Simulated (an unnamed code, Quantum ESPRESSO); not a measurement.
## Quantum ESPRESSO and the unnamed code on the carriers of LiHF2

Aim: do two plane-wave programs agree on the gap, masses and deformation potentials of LiHF2?

Main program and level: Quantum ESPRESSO 7.5 and the unnamed code; DFT LDA, scalar-relativistic, plane waves, GBRV ultrasoft pseudopotentials, in the first sound run; inputs show where later runs differ.

## Step 1: Set-up

It takes space group R-3m (No. 166, trigonal). The conventional cell has a = 2.883 Å, b = 2.883 Å, c = 13.018 Å, α = 90.00°, β = 90.00°, γ = 120.00°. Li has 6 F at 1.96 Å nearest. Nearest to H lie 2 F at 1.14 Å. Nearest to F lie 1 H at 1.14 Å and 3 Li at 1.96 Å. Farther neighbours and most contacts between anions are not listed.

## Step 2: Ground state, Quantum ESPRESSO

The self-consistent density of the unstrained cell, on which its band runs build.

Contents of scf.in:

```
&CONTROL
  calculation = 'scf'
  prefix      = 'x'
  outdir      = './tmp'
  pseudo_dir  = './pseudo'
  tprnfor     = .true.
  tstress     = .true.
/
&SYSTEM
  ibrav       = 0
  nat         = 4
  ntyp        = 3
  ecutwfc     = 45.0
  ecutrho     = 270.0
  occupations = 'fixed'
  nbnd        = 11
/
&ELECTRONS
  conv_thr         = 1.0d-12
  mixing_beta      = 0.7
  electron_maxstep = 100
/
ATOMIC_SPECIES
 Li      6.9400  Li.upf
 H       1.0080  H.upf
 F      18.9984  F.upf
CELL_PARAMETERS angstrom
     1.441544658    0.832276197    4.339390717
    -1.441544658    0.832276197    4.339390717
     0.000000000   -1.664552393    4.339390717
ATOMIC_POSITIONS crystal
 Li     0.000000000   0.000000000   0.000000000
 H      0.500000000   0.500000000   0.500000000
 F      0.412503958   0.412503958   0.412503958
 F      0.587496042   0.587496042   0.587496042
K_POINTS automatic
 9 9 9 0 0 0
```

Run with:

```sh
$ OMP_NUM_THREADS=1 mpirun -n 4 pw.x -nk 4 -in scf.in > scf.out
```

Output:

```text
Program PWSCF v.7.5

     This program is part of the open-source Quantum ESPRESSO suite
     for quantum simulation of materials; please cite
         "P. Giannozzi et al., J. Phys.:Condens. Matter 21 395502 (2009);
         "P. Giannozzi et al., J. Phys.:Condens. Matter 29 465901 (2017);
         "P. Giannozzi et al., J. Chem. Phys. 152 154105 (2020);
     in publications or presentations arising from this work. More details at

     Message from routine setup:
     using ibrav=0 with symmetry is DISCOURAGED, use correct ibrav instead

     G-vector sticks info
     --------------------
     sticks:   dense  smooth     PW     G-vecs:    dense   smooth      PW
     Sum         973     649    219                15745     8585    1713

     Using Slab Decomposition

     bravais-lattice index     =            0
     lattice parameter (alat)  =       8.7829  a.u.
     unit-cell volume          =     210.8008 (a.u.)^3
     number of atoms/cell      =            4
     number of atomic types    =            3
     number of electrons       =        18.00
     number of Kohn-Sham states=           11
     kinetic-energy cutoff     =      45.0000  Ry
     charge density cutoff     =     270.0000  Ry
     scf convergence threshold =      1.0E-12
     mixing beta               =       0.7000
     number of iterations used =            8  plain     mixing
     Exchange-correlation=  SLA  PZ   NOGX NOGC
                           (   1   1   0   0   0   0   0)

     celldm(1)=   8.782866  celldm(2)=   0.000000  celldm(3)=   0.000000
     celldm(4)=   0.000000  celldm(5)=   0.000000  celldm(6)=   0.000000

     crystal axes: (cart. coord. in units of alat)
               a(1) = (   0.310164   0.179073   0.933666 )
               a(2) = (  -0.310164   0.179073   0.933666 )
               a(3) = (   0.000000  -0.358146   0.933666 )

     reciprocal axes: (cart. coord. in units 2 pi/alat)
               b(1) = (  1.612053  0.930719  0.357016 )
               b(2) = ( -1.612053  0.930719  0.357016 )
               b(3) = (  0.000000 -1.861438  0.357016 )

     PseudoPot. # 1 for Li read from file:
     ./pseudo/Li.upf
     Pseudo is Ultrasoft, Zval =  3.0
     Using radial grid of  751 points,  5 beta functions with:
                l(1) =   0
                l(2) =   0
                l(3) =   0
                l(4) =   1
                l(5) =   1
     Q(r) pseudized with 10 coefficients,  rinner =    1.150   1.150   1.150

     PseudoPot. # 2 for H  read from file:
     ./pseudo/H.upf
     Pseudo is Ultrasoft, Zval =  1.0
     Using radial grid of  615 points,  2 beta functions with:
                l(1) =   0
                l(2) =   0
     Q(r) pseudized with  8 coefficients,  rinner =    0.700

     PseudoPot. # 3 for F  read from file:
     ./pseudo/F.upf
     Pseudo is Ultrasoft, Zval =  7.0
     Using radial grid of  799 points,  4 beta functions with:
                l(1) =   0
                l(2) =   0
                l(3) =   1
                l(4) =   1
     Q(r) pseudized with  8 coefficients,  rinner =    0.950   0.950   0.950

     atomic species   valence    mass     pseudopotential
     Li                3.00     6.94000     Li( 1.00)
     H                 1.00     1.00800     H ( 1.00)
     F                 7.00    18.99840     F ( 1.00)

     12 Sym. Ops., with inversion, found

   Cartesian axes

     site n.     atom                  positions (alat units)
         1        Li     tau(   1) = (   0.0000000   0.0000000   0.0000000  )
         2        H      tau(   2) = (   0.0000000   0.0000000   1.4004984  )
         3        F      tau(   3) = (  -0.0000000   0.0000000   1.1554223  )
         4        F      tau(   4) = (  -0.0000000   0.0000000   1.6455745  )

     number of k points=    85
                       cart. coord. in units 2pi/alat
        k(    1) = (   0.0000000   0.0000000   0.0000000), wk =   0.0027435
        k(    2) = (   0.0000000  -0.2068265   0.0396684), wk =   0.0164609
        k(    3) = (   0.0000000  -0.4136530   0.0793368), wk =   0.0164609
        k(    4) = (   0.0000000  -0.6204795   0.1190053), wk =   0.0164609
        k(    5) = (   0.0000000  -0.8273060   0.1586737), wk =   0.0164609
        k(    6) = (  -0.1791170  -0.1034132   0.0793368), wk =   0.0164609
        k(    7) = (  -0.1791170  -0.3102397   0.1190053), wk =   0.0329218
        k(    8) = (  -0.1791170  -0.5170662   0.1586737), wk =   0.0329218
        k(    9) = (  -0.1791170  -0.7238927   0.1983421), wk =   0.0329218
        k(   10) = (  -0.1791170   0.9307192  -0.1190053), wk =   0.0329218
        k(   11) = (  -0.1791170   0.7238927  -0.0793368), wk =   0.0329218
        k(   12) = (  -0.1791170   0.5170662  -0.0396684), wk =   0.0329218
        k(   13) = (  -0.1791170   0.3102397  -0.0000000), wk =   0.0164609
        k(   14) = (  -0.3582340  -0.2068265   0.1586737), wk =   0.0164609
        k(   15) = (  -0.3582340  -0.4136530   0.1983421), wk =   0.0329218
        k(   16) = (  -0.3582340  -0.6204795   0.2380105), wk =   0.0329218
[...]
k(   78) = (   0.0000000   1.4477854   0.0793368), wk =   0.0164609
        k(   79) = (   0.0000000   1.2409589   0.1190053), wk =   0.0164609
        k(   80) = (  -0.1791170  -0.1034132   0.4363526), wk =   0.0164609
        k(   81) = (  -0.1791170   1.5511987   0.1190053), wk =   0.0329218
        k(   82) = (  -0.1791170   1.3443722   0.1586737), wk =   0.0329218
        k(   83) = (   1.2538189   0.7238927  -0.1983421), wk =   0.0164609
        k(   84) = (   0.0000000  -0.0000000   0.4760210), wk =   0.0054870
        k(   85) = (   0.0000000   1.6546119   0.1586737), wk =   0.0164609

     Dense  grid:    15745 G-vectors     FFT dimensions: (  45,  45,  45)

     Smooth grid:     8585 G-vectors     FFT dimensions: (  40,  40,  40)

     Initial potential from superposition of free atoms

     starting charge      17.5492, renormalised to      18.0000
     Starting wfcs are   14 randomized atomic wfcs

     per-process dynamical memory:    22.7 Mb

     Self-consistent Calculation

     iteration #  1     ecut=    45.00 Ry     beta= 0.70
     Davidson diagonalization with overlap
     ethr =  1.00E-02,  avg # of iterations =  3.0

     Threshold (ethr) on eigenvalues was too large:
     Diagonalizing with lowered threshold

     Davidson diagonalization with overlap
     ethr =  4.32E-04,  avg # of iterations =  2.0

     total energy              =    -112.92290209 Ry
     estimated scf accuracy    <       0.07579765 Ry

     iteration #  2     ecut=    45.00 Ry     beta= 0.70
     Davidson diagonalization with overlap
[...]
k =-0.5374-0.3102 0.2380 (  1071 PWs)   bands (ev):

[...]
k =-0.5374-0.5171 0.2777 (  1076 PWs)   bands (ev):

[...]
k =-0.5374 1.1375-0.0397 (  1072 PWs)   bands (ev):

[...]
k =-0.5374 0.9307-0.0000 (  1072 PWs)   bands (ev):

[...]
k =-0.7165-0.4137 0.3173 (  1072 PWs)   bands (ev):

[...]
k =-0.7165 1.2410-0.0000 (  1064 PWs)   bands (ev):

[...]
k = 0.0000-0.0000 0.1190 (  1067 PWs)   bands (ev):

[...]
k = 0.0000-0.2068 0.1587 (  1072 PWs)   bands (ev):

[...]
k = 0.0000-0.4137 0.1983 (  1076 PWs)   bands (ev):

[...]
k = 0.0000-0.6205 0.2380 (  1086 PWs)   bands (ev):

[...]
k = 0.0000 1.0341-0.0793 (  1084 PWs)   bands (ev):

[...]
k = 0.0000 0.8273-0.0397 (  1078 PWs)   bands (ev):

[...]
k = 0.0000 0.6205-0.0000 (  1071 PWs)   bands (ev):

[...]
k = 0.0000 0.4137 0.0397 (  1078 PWs)   bands (ev):

[...]
k =-0.1791-0.1034 0.1983 (  1072 PWs)   bands (ev):

[...]
k =-0.1791-0.3102 0.2380 (  1074 PWs)   bands (ev):

[...]
k =-0.1791-0.5171 0.2777 (  1075 PWs)   bands (ev):

[...]
k =-0.1791 1.1375-0.0397 (  1085 PWs)   bands (ev):

[...]
k =-0.1791 0.9307-0.0000 (  1080 PWs)   bands (ev):

[...]
k =-0.1791 0.7239 0.0397 (  1076 PWs)   bands (ev):

[...]
k =-0.1791 0.5171 0.0793 (  1077 PWs)   bands (ev):

[...]
k =-0.3582-0.2068 0.2777 (  1066 PWs)   bands (ev):

[...]
k =-0.3582-0.4137 0.3173 (  1076 PWs)   bands (ev):

[...]
k =-0.3582 1.2410-0.0000 (  1072 PWs)   bands (ev):

[...]
k =-0.3582 1.0341 0.0397 (  1079 PWs)   bands (ev):

[...]
k =-0.3582 0.8273 0.0793 (  1066 PWs)   bands (ev):

[...]
k =-0.3582 0.6205 0.1190 (  1077 PWs)   bands (ev):

[...]
k =-0.5374-0.3102 0.3570 (  1078 PWs)   bands (ev):

[...]
k =-0.5374 1.3444 0.0397 (  1081 PWs)   bands (ev):

[...]
k =-0.5374 1.1375 0.0793 (  1076 PWs)   bands (ev):

[...]
k =-0.5374 0.9307 0.1190 (  1074 PWs)   bands (ev):

[...]
k =-0.5374 0.7239 0.1587 (  1077 PWs)   bands (ev):

[...]
k = 0.8956 0.5171-0.2777 (  1073 PWs)   bands (ev):

[...]
k = 0.8956 0.3102-0.2380 (  1070 PWs)   bands (ev):

[...]
k = 0.8956 0.1034-0.1983 (  1071 PWs)   bands (ev):

[...]
k = 0.7165 0.4137-0.1983 (  1070 PWs)   bands (ev):

[...]
k = 0.7165 0.2068-0.1587 (  1071 PWs)   bands (ev):

[...]
k = 0.5374 0.3102-0.1190 (  1073 PWs)   bands (ev):

[...]
k = 0.0000-0.0000 0.2380 (  1067 PWs)   bands (ev):

[...]
k = 0.0000-0.2068 0.2777 (  1073 PWs)   bands (ev):

[...]
k = 0.0000-0.4137 0.3173 (  1077 PWs)   bands (ev):

[...]
k = 0.0000 1.2410-0.0000 (  1081 PWs)   bands (ev):

[...]
k = 0.0000 1.0341 0.0397 (  1093 PWs)   bands (ev):

[...]
k = 0.0000 0.8273 0.0793 (  1088 PWs)   bands (ev):

[...]
k =-0.1791-0.1034 0.3173 (  1070 PWs)   bands (ev):

[...]
k =-0.1791-0.3102 0.3570 (  1070 PWs)   bands (ev):

[...]
k =-0.1791 1.3444 0.0397 (  1073 PWs)   bands (ev):

[...]
k =-0.1791 1.1375 0.0793 (  1083 PWs)   bands (ev):

[...]
k =-0.1791 0.9307 0.1190 (  1075 PWs)   bands (ev):

[...]
k =-0.3582-0.2068 0.3967 (  1063 PWs)   bands (ev):

[...]
k =-0.3582 1.4478 0.0793 (  1075 PWs)   bands (ev):

[...]
k =-0.3582 1.2410 0.1190 (  1083 PWs)   bands (ev):

[...]
k =-0.3582 1.0341 0.1587 (  1074 PWs)   bands (ev):

[...]
k = 1.0747 0.6205-0.2380 (  1074 PWs)   bands (ev):

[...]
k = 1.0747 0.4137-0.1983 (  1078 PWs)   bands (ev):

[...]
k = 0.8956 0.5171-0.1587 (  1086 PWs)   bands (ev):

[...]
k = 0.0000 0.0000 0.3570 (  1077 PWs)   bands (ev):

[...]
k = 0.0000-0.2068 0.3967 (  1066 PWs)   bands (ev):

[...]
k = 0.0000 1.4478 0.0793 (  1070 PWs)   bands (ev):

   -40.0377 -21.3959 -20.4298  -5.6810  -2.7242  -2.4159  -1.6745  -1.4041
    -1.0531   9.3442  12.6769

          k = 0.0000 1.2410 0.1190 (  1082 PWs)   bands (ev):

   -40.0225 -21.2921 -20.3214  -5.6790  -3.0528  -2.8623  -1.8935  -1.7008
    -1.1125  10.4043  13.2593

          k =-0.1791-0.1034 0.4364 (  1061 PWs)   bands (ev):

   -40.0511 -21.4783 -20.5305  -5.6643  -2.7081  -1.7271  -1.5778  -1.1036
    -0.8853   8.5257  11.9823

          k =-0.1791 1.5512 0.1190 (  1068 PWs)   bands (ev):

   -40.0418 -21.3986 -20.4892  -5.5766  -2.8096  -2.2072  -1.7269  -1.2830
    -1.0003   9.2042  12.4366

          k =-0.1791 1.3444 0.1587 (  1067 PWs)   bands (ev):

   -40.0275 -21.3017 -20.3884  -5.5778  -2.8829  -2.7826  -1.9934  -1.5373
    -1.1450  10.2017  13.0539

          k = 1.2538 0.7239-0.1983 (  1066 PWs)   bands (ev):

   -40.0377 -21.3617 -20.4732  -5.5338  -2.8829  -2.3925  -1.7529  -1.4599
    -0.9646   9.5130  12.5945

          k = 0.0000-0.0000 0.4760 (  1080 PWs)   bands (ev):

   -40.0564 -21.4964 -20.5877  -5.5890  -2.8112  -1.4767  -1.4767  -0.8871
    -0.8871   8.1676  11.7447

          k = 0.0000 1.6546 0.1587 (  1065 PWs)   bands (ev):

   -40.0511 -21.4511 -20.5655  -5.5350  -2.8575  -1.7869  -1.5510  -1.0436
    -0.9153   8.5694  12.0130

     highest occupied, lowest unoccupied level (ev):    -0.8853    7.3168

!    total energy              =    -112.94245235 Ry
     estimated scf accuracy    <          1.4E-13 Ry

     The total energy is the sum of the following terms:
     one-electron contribution =     -56.72813982 Ry
     hartree contribution      =      35.86103161 Ry
     xc contribution           =     -22.38666703 Ry
     ewald contribution        =     -69.68867712 Ry

     convergence has been achieved in  10 iterations

     Forces acting on atoms (cartesian axes, Ry/au):

     atom    1 type  1   force =    -0.00000000    0.00000000   -0.00000000
     atom    2 type  2   force =     0.00000000    0.00000000    0.00000000
     atom    3 type  3   force =    -0.00000000   -0.00000000   -0.00000397
     atom    4 type  3   force =     0.00000000    0.00000000    0.00000397

     Total force =     0.000006     Total SCF correction =     0.000001
     SCF correction compared to forces is large: reduce conv_thr to get better values

     Computing stress (Cartesian axis) and pressure

          total   stress  (Ry/bohr**3)                   (kbar)     P=       -0.11
  -0.00000092  -0.00000000   0.00000000           -0.14       -0.00        0.00
  -0.00000000  -0.00000092   0.00000000           -0.00       -0.14        0.00
   0.00000000   0.00000000  -0.00000045            0.00        0.00       -0.07

     Writing all to output data dir ./tmp/x.save/ :
     XML data file, charge density, pseudopotentials, collected wavefunctions

   JOB DONE.
```

The job ended after 11 s (4 MPI ranks of Arm Neoverse V1, shared host; peak memory 0.08 GiB).

This step gave:

| Quantity | Value |
| --- | --- |
| free energy | -1536.6603 eV |
| energy per atom | -384.1651 eV |
| volume per atom | 7.809 Å³ |
| pressure | -0.01167 GPa |
| gap on the ground-state mesh | 8.202 eV |

At this level the gap is 8.20 eV on the k-mesh of the self-consistent run, which can miss the band edges.

[end of part 1 of 4]

[Launcher and loader lines and one remark on files are left out of these logs.]

[Logs are printed without paths, hosts, clocks, repeated set-up lines and the standing remarks that a program may print on its own settings, such as how far it seeks lower states.]

[Hosts, paths, dates, database ids (printed as entryN), source tags and the programs' standing remarks are cut or masked in the printed files.]
